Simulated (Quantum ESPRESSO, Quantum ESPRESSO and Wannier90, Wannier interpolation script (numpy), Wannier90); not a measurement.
# Spin Hall response of TaAs

Aim: the intrinsic spin Hall conductivity of TaAs and its change with filling.

Main program and level: Quantum ESPRESSO and Wannier90; PBE, plane waves, spinors with spin–orbit coupling; Wannier interpolation.

Most raw output is cut from this account.

## (1) Set-up

Symmetry: I4_1md, No. 109, tetragonal system. Conventional cell: a = 3.444 Å, b = 3.444 Å, c = 11.736 Å, α = 90.00°, β = 90.00°, γ = 90.00°. Nearest to Ta lie 6 As at 2.61 to 2.62 Å. Nearest to As lie 6 Ta at 2.61 to 2.62 Å. Farther neighbours are not listed.

The cell is taken from the Materials Project. The cell comes from a database of computed structures and need not be a phase that has been made.

## (2) Self-consistent run

Without spin–orbit coupling the spin Hall conductivity of a non-magnetic crystal vanishes, so the run uses two-component states. It also sets the energy scale for the windows of the Wannier step.

scf.in reads:

```
&control
  calculation = 'scf', prefix = 'w', outdir = './tmp', pseudo_dir = './pseudo'
/
&system
  ibrav = 0, nat = 4, ntyp = 2
  ecutwfc = 71
  occupations = 'smearing', smearing = 'fd', degauss = 0.003675
  nbnd = 91
  noncolin = .true., lspinorb = .true.
/
&electrons
  conv_thr = 1e-09, mixing_beta = 0.4, mixing_mode = 'plain', electron_maxstep = 100
/
CELL_PARAMETERS angstrom
 -1.72181336 1.72181336 5.86794154
 1.72181336 -1.72181336 5.86794154
 1.72181336 1.72181336 -5.86794154
ATOMIC_SPECIES
 Ta 1.0 Ta.upf
 As 1.0 As.upf
ATOMIC_POSITIONS crystal
 Ta 0.49996730 0.99996730 0.50000000
 Ta 0.74996730 0.74996730 0.00000000
 As 0.08263212 0.58263212 0.50000000
 As 0.33263212 0.33263212 0.00000000
K_POINTS automatic
 9 9 9 0 0 0
```

The run is started by

```
$ OMP_NUM_THREADS=1 mpirun -n 8 pw.x -nk 8 -in scf.in > scf.out
```

It took 8.6 min on 8 MPI ranks of Arm Neoverse V1, shared host; 69 min of CPU time.

Numbers from this step:

- Fermi energy: 17.18 eV

The run, held to time reversal, converged; its Fermi energy lies at 17.18 eV on this program's zero.

## (3) States along a path

A path that lies mostly off the mesh serves as the test of the interpolation.

bands.in reads:

```
&control
  calculation = 'bands', prefix = 'w', outdir = './tmp', pseudo_dir = './pseudo', verbosity = 'low'
/
&system
  ibrav = 0, nat = 4, ntyp = 2
  ecutwfc = 71
  occupations = 'smearing', smearing = 'fd', degauss = 0.003675
  nbnd = 91
  noncolin = .true., lspinorb = .true.
/
&electrons
  conv_thr = 1e-09, mixing_beta = 0.4, mixing_mode = 'plain', electron_maxstep = 100, diago_full_acc = .true.
/
CELL_PARAMETERS angstrom
 -1.72181336 1.72181336 5.86794154
 1.72181336 -1.72181336 5.86794154
 1.72181336 1.72181336 -5.86794154
ATOMIC_SPECIES
 Ta 1.0 Ta.upf
 As 1.0 As.upf
ATOMIC_POSITIONS crystal
 Ta 0.49996730 0.99996730 0.50000000
 Ta 0.74996730 0.74996730 0.00000000
 As 0.08263212 0.58263212 0.50000000
 As 0.33263212 0.33263212 0.00000000
K_POINTS crystal_b
6
 0.00000000 0.00000000 0.00000000 10
 0.00000000 -0.00000000 0.50000000 10
 0.25000000 0.25000000 0.25000000 10
 0.00000000 0.50000000 -0.00000000 10
 0.00000000 0.00000000 0.00000000 10
 0.50000000 0.50000000 -0.50000000 10
```

The run is started by

```
$ OMP_NUM_THREADS=1 mpirun -n 8 pw.x -nk 8 -in bands.in > bands.out
```

Elapsed: 5.3 min, on 8 MPI ranks.

## (4) Non-self-consistent run

This interface needs every point of a uniform mesh, without symmetry, and many empty states for the outer window.

nscf.in reads:

```
&control
  calculation = 'nscf', prefix = 'w', outdir = './tmp', pseudo_dir = './pseudo', verbosity = 'low'
/
&system
  ibrav = 0, nat = 4, ntyp = 2
  ecutwfc = 71
  occupations = 'smearing', smearing = 'fd', degauss = 0.003675
  nbnd = 142
  noncolin = .true., lspinorb = .true.
  nosym = .true., noinv = .true.
/
&electrons
  conv_thr = 1e-09, mixing_beta = 0.4, mixing_mode = 'plain', electron_maxstep = 100, diago_full_acc = .true.
/
CELL_PARAMETERS angstrom
 -1.72181336 1.72181336 5.86794154
 1.72181336 -1.72181336 5.86794154
 1.72181336 1.72181336 -5.86794154
ATOMIC_SPECIES
 Ta 1.0 Ta.upf
 As 1.0 As.upf
ATOMIC_POSITIONS crystal
 Ta 0.49996730 0.99996730 0.50000000
 Ta 0.74996730 0.74996730 0.00000000
 As 0.08263212 0.58263212 0.50000000
 As 0.33263212 0.33263212 0.00000000
K_POINTS crystal
216
 0.0000000000 0.0000000000 0.0000000000 0.00462963
 0.0000000000 0.0000000000 0.1666666667 0.00462963
 0.0000000000 0.0000000000 0.3333333333 0.00462963
 ... (the rest of the uniform mesh)
```

The run is started by

```
$ OMP_NUM_THREADS=1 mpirun -n 8 pw.x -nk 8 -in nscf.in > nscf.out
```

Elapsed: 37 min, on 8 MPI ranks.

The run was cut off at its time limit.

## (5) Results

```json
{"Hall conductivities": "none obtained"}
```

**Reading.** No Hall value is taken from this chain: it ended before the sums over the zone.

[Logs and program files are shortened in this print: banners, set-up blocks, solver, clock and traceback lines can be left out without a mark of their own.]

[Logs are printed without paths, hosts, clocks, repeated set-up lines and the standing remarks that a program may print on its own settings, such as how far it seeks lower states.]

[Hosts, paths, dates, database ids (printed as entryN), source tags and the programs' standing remarks are cut or masked in the printed files.]

[Where a cell is said to come from a database of computed structures, the database is the Materials Project.]

[Lattice constants of own cells that a recipe calls measured were typed without a cited source.]

[This study's Quantum ESPRESSO runs used version 7.5.]
